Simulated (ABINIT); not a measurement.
# A GW chain in ABINIT: CsBH4 (F-43m), part 3 of 3

Aim: the G0W0 gap of CsBH4 (F-43m) on PBEsol with spin-orbit coupling, step by step.

ABINIT 10.8.3; PBEsol and many-body steps on it, plane waves. Known limits of the many-body steps: not at the basis limit; screening head approximate; coarse k mesh.

So far. Step 4 (Empty states on the mesh, 2×2×2 mesh, 122 bands): On this mesh the gap is 5.518 eV. Step 5 (Screening, 2×2×2 mesh, 112 bands, screening to 98 eV): Local fields lower ε∞ by 13 %. On a Γ-centred mesh this coarse the value itself is usually too large, while a short band sum pulls it down.

**6. Self-energy, 2×2×2 mesh, 112 bands, screening to 98 eV**

The self-energy is evaluated for the states that the input lists, and the levels follow from it, in one-shot runs by the linearised quasiparticle equation.

This step: G0W0 on PBEsol with spin-orbit coupling, plane waves, norm-conserving pseudopotentials.

File run.abi:

```
acell 3*1.0 Angstrom
rprim 
  0.000000000000 3.665985860000 3.665985860000
  3.665985860000 0.000000000000 3.665985860000
  3.665985860000 3.665985860000 0.000000000000
ntypat 3
znucl 55 5 1
natom 6
typat 1 2 3 3 3 3
xred 
  0.000000000000 0.000000000000 0.000000000000
  0.500000000000 0.500000000000 0.500000000000
  0.596621622500 0.596621622500 0.596621622500
  0.210135132500 0.596621622500 0.596621622500
  0.596621622500 0.596621622500 0.210135132500
  0.596621622500 0.210135132500 0.596621622500
pp_dirpath "pseudos"
pseudos "Cs.upf, B.upf, H.upf"
ecut 34
nspinor 2
ngkpt 2 2 2
nshiftk 1
shiftk 0 0 0
kptopt 1
chksymbreak 0
istwfk *1
occopt 1
irdwfk 1
optdriver 4
nband 112
gwcalctyp 0
ecutsigx 34
symsigma 0
nkptgw 2
kptgw 
  0.5000000000 0.5000000000 0.0000000000
  0.0000000000 0.0000000000 0.0000000000
bdgw 
  13 20
  13 22
ecuteps 3.6
irdscr 1
ppmodel 1
indata_prefix "in"
outdata_prefix "out"
tmpdata_prefix "tmp"
```

Started as:

```sh
$ OMP_NUM_THREADS=1 mpirun -n 4 abinit run.abi > log
```

Numbers of over 12 decimals in the logs are rounded to 6 here.

The log of the run:

```text
.Version 10.8.3 of ABINIT. v10.8.2 released Aug 2026.

 Symmetries : space group F-4 3 m (#216); Bravais cF (face-center cubic)
[... echo of the input left out ...]
== DATASET  1 ==================================================================
-   mpi_nproc: 4, omp_nthreads: 1 (-1 if OMP is not activated)

--- !DatasetInfo
iteration_state: {dtset: 1, }
dimensions: {natom: 6, nkpt: 3, mband: 112, nsppol: 1, nspinor: 2, nspden: 1, mpw: 6346, }
cutoff_energies: {ecut:  34.0, pawecutdg:  -1.0, }
electrons: {nelect:   1.60000000E+01, charge:   0.00000000E+00, occopt:   1.00000000E+00, tsmear:   1.00000000E-02, }

 SIGMA: Calculation of the GW corrections

 Based on a program developped by R.W. Godby, V. Olevano, G. Onida, and L. Reining.
 Incorporated in ABINIT by V. Olevano, G.-M. Rignanese, and M. Torrent.
.Using double precision arithmetic ; gwpc =  8

[... cell and pseudopotentials left out ...]
--------------------------------------------------------------------------------

 ==== K-mesh for the wavefunctions ====
 Number of points in the irreducible wedge :     3
[... list of points left out ...]
 Together with 24 symmetry operations and time-reversal symmetry
 yields     8 points in the full Brillouin Zone.

 ==== Q-mesh for screening function ====
 Number of points in the irreducible wedge :     3
[... list of points left out ...]
 Together with 24 symmetry operations and time-reversal symmetry
 yields     8 points in the full Brillouin Zone.

 vcoul_init : cutoff-mode = AUXILIARY_FUNCTION
 q-points for optical limit:   1
     1)      0.000010    0.000020    0.000030
 setmesh: FFT mesh size selected  =    54x   54x   54
          total number of points  =       157464

 Number of electrons calculated from density =   16.0000; Expected =   16.0000
 average of density, n =  0.024061
 r_s =    2.1488
 omega_plasma =   14.9629 [eV]

 === KS Band Gaps ===
  >>>> For spin  1
   Minimum direct gap =   5.5181 [eV], located at k-point      :   0.5000  0.5000  0.0000
   Fundamental gap    =   5.5181 [eV], Top of valence bands at :   0.5000  0.5000  0.0000
                                       Bottom of conduction at :   0.5000  0.5000  0.0000
 SIGMA fundamental parameters:
 PLASMON POLE MODEL  1
 number of plane-waves for SigmaX                 6231
 number of plane-waves for SigmaC and W            229
 number of plane-waves for wavefunctions          6231
 number of bands                                   112
 number of independent spin polarizations            1
 number of spinorial components                      2
 number of k-points in IBZ                           3
 number of q-points in IBZ                           3
 number of symmetry operations                      24
 number of k-points in BZ                            8
 number of q-points in BZ                            8
 number of frequencies for dSigma/dE                 9
 frequency step for dSigma/dE [eV]                0.25
 number of omega for Sigma on real axis              0
 max omega for Sigma on real axis  [eV]           0.00
 zcut for avoiding poles [eV]                     0.10

 EPSILON^-1 parameters (SCR file):
 dimension of the eps^-1 matrix on file            229
 dimension of the eps^-1 matrix used               229
 number of plane-waves for wavefunctions          6231
 number of bands                                   112
 number of q-points in IBZ                           3
 number of frequencies                               2
 number of real frequencies                          1
 number of imag frequencies                          1

 matrix elements of self-energy operator (all in [eV])

 Perturbative Calculation

--- !SelfEnergy_ee
iteration_state: {dtset: 1, }
kpoint     : [   0.500,    0.500,    0.000, ]
spin       : 1
KS_gap     :    5.518
QP_gap     :    8.013
Delta_QP_KS:    2.495
data: !SigmaeeData |
     Band     E0 <VxcDFT>   SigX SigC(E0)      Z dSigC/dE  Sig(E)    E-E0       E
       13  -1.799 -12.160 -15.934   2.257   0.815  -0.227 -13.396  -1.236  -3.035
       14  -1.799 -12.160 -15.934   2.257   0.815  -0.227 -13.396  -1.236  -3.035
       15  -1.748 -12.221 -15.976   2.251   0.815  -0.227 -13.447  -1.226  -2.974
       16  -1.748 -12.221 -15.976   2.251   0.815  -0.227 -13.447  -1.226  -2.974
       17   3.770  -6.581  -2.825  -2.300   0.872  -0.147  -5.312   1.269   5.039
       18   3.770  -6.581  -2.825  -2.300   0.872  -0.147  -5.312   1.269   5.039
       19   6.349  -7.546  -3.102  -2.594   0.864  -0.158  -5.948   1.598   7.947
       20   6.349  -7.546  -3.102  -2.594   0.864  -0.158  -5.948   1.598   7.947

--- !SelfEnergy_ee
iteration_state: {dtset: 1, }
kpoint     : [   0.000,    0.000,    0.000, ]
spin       : 1
KS_gap     :    5.960
QP_gap     :    8.528
Delta_QP_KS:    2.567
data: !SigmaeeData |
     Band     E0 <VxcDFT>   SigX SigC(E0)      Z dSigC/dE  Sig(E)    E-E0       E
       13  -1.801 -12.111 -15.951   2.303   0.813  -0.230 -13.361  -1.250  -3.051
       14  -1.801 -12.111 -15.952   2.303   0.813  -0.230 -13.362  -1.250  -3.052
[...]
18   4.159  -7.022  -3.066  -2.432   0.865  -0.157  -5.704   1.318   5.477
       19   5.095  -7.402  -3.205  -2.398   0.867  -0.153  -5.842   1.560   6.654
       20   5.095  -7.402  -3.205  -2.398   0.867  -0.153  -5.842   1.560   6.654
       21   5.095  -7.402  -3.204  -2.398   0.867  -0.153  -5.842   1.560   6.655
       22   5.095  -7.402  -3.204  -2.399   0.867  -0.153  -5.842   1.560   6.655

== END DATASET(S) ==============================================================
================================================================================

 -outvars: echo values of variables after computation  --------
           etotal      0.0000000000E+00
            nband         112
             nkpt           3
          spgroup         216
 [... the other variables as echoed above ...]

 Calculation completed.
```

The job ended after 28 s (4 MPI ranks of Arm Neoverse V2, shared host; peak memory 1.3 GiB).

This step gave:

| Item | Value |
| --- | --- |
| G0W0 gap on the points computed | 8.013 eV |
| starting gap on the mesh | 5.518 eV |
| k of the valence top | 0.5, 0.5, 0 |
| k of the conduction bottom | 0.5, 0.5, 0 |
| Z at the valence top | 0.815 |
| Z at the conduction bottom | 0.872 |
| least direct G0W0 gap on the computed points | 8.013 eV |

The gap on the mesh goes from 5.52 eV to 8.01 eV, a correction of +2.49 eV.

Limits: finite bands, cutoff and mesh; screening head approximate; coarse k mesh. v1 is the top filled band, c1 the lowest empty one. The levels before and after the correction (eV, zero at the valence-band top of each column):

```
           conduction bottom  valence top
Kohn-Sham               5.52         0.00
     G0W0               8.01         0.00
```

```
                       level  energy (eV)
Kohn-Sham  (0.5 0.5 0) v4-v3       -0.051
Kohn-Sham  (0.5 0.5 0) v2-v1        0.000
Kohn-Sham  (0.5 0.5 0) c1-c2        5.518
Kohn-Sham  (0.5 0.5 0) c3-c4        8.097
     G0W0  (0.5 0.5 0) v4-v3       -0.061
     G0W0  (0.5 0.5 0) v2-v1        0.000
     G0W0  (0.5 0.5 0) c1-c2        8.013
     G0W0  (0.5 0.5 0) c3-c4       10.921
```

**7. Where the time went**

Times are wall times on 4 MPI ranks of Arm Neoverse V2, shared host, good to a factor of about two.

```
                          step     time  share  memory (GiB)
                  ground state     62 s   18 %          0.51
bands along the symmetry lines  1.8 min   33 %           0.5
      empty states on the mesh  2.1 min   37 %          0.46
                     screening     10 s    3 %           1.1
                   self-energy     28 s    8 %           1.3
```

**8. Results**

* PBEsol gap: 5.51 eV, indirect (only 8 meV under the direct gap)
* G0W0 gap on the mesh: 8.01 eV
* GW settings: 2×2×2 mesh, 112 bands, screening to 98 eV, Godby-Needs plasmon pole
* known limits: not at the basis limit; screening head approximate; coarse k mesh

In words: G0W0 moves the gap on the mesh from 5.52 eV to 8.01 eV (+2.49 eV), with Z of 0.81 and 0.87 at the edges. Local fields lower the RPA ε∞ on this mesh from 2.62 to 2.27; a Γ-centred mesh this coarse tends to raise both, most where the direct gap is narrow, while a short band sum lowers them. Only 2 of the mesh's irreducible points were corrected, so a valley elsewhere could overtake. Bands and cutoff are finite, so the gap is not at the basis limit. The miss can reach some tenths of an eV and take either sign; the mesh is an error of its own. In the G0W0 run levels were corrected at 2 k points alone, so a gap called «on the mesh» is the least over those, and an edge elsewhere would be missed. The 2×2×2 mesh is coarse for this cell, which bears on the long-range parts of exchange and screening. The long-wavelength limit of the screening leaves out the non-local commutator, which shifts ε∞.

[Paths, hosts, dates, memory and timing lines, banners, echoed tables and standing remarks are left out of the program output.]

[Logs are printed without paths, hosts, clocks, repeated set-up lines and the standing remarks that a program may print on its own settings, such as how far it seeks lower states.]

[Runs of the session that timed out or met a known fault of the program may be left out.]

[Hosts, paths, dates, database ids (printed as entryN), source tags and the programs' standing remarks are cut or masked in the printed files.]

[G0W0 gaps are taken among the corrected bands and points alone; a level outside them can change the order at an edge.]

[Where the unnamed code stands beside ABINIT at settings called matched, ABINIT's density can come from a denser mesh and the files from another edition; pairs whose starting gaps differed by over 0.03 eV were left out, so agreement reads better than it is.]
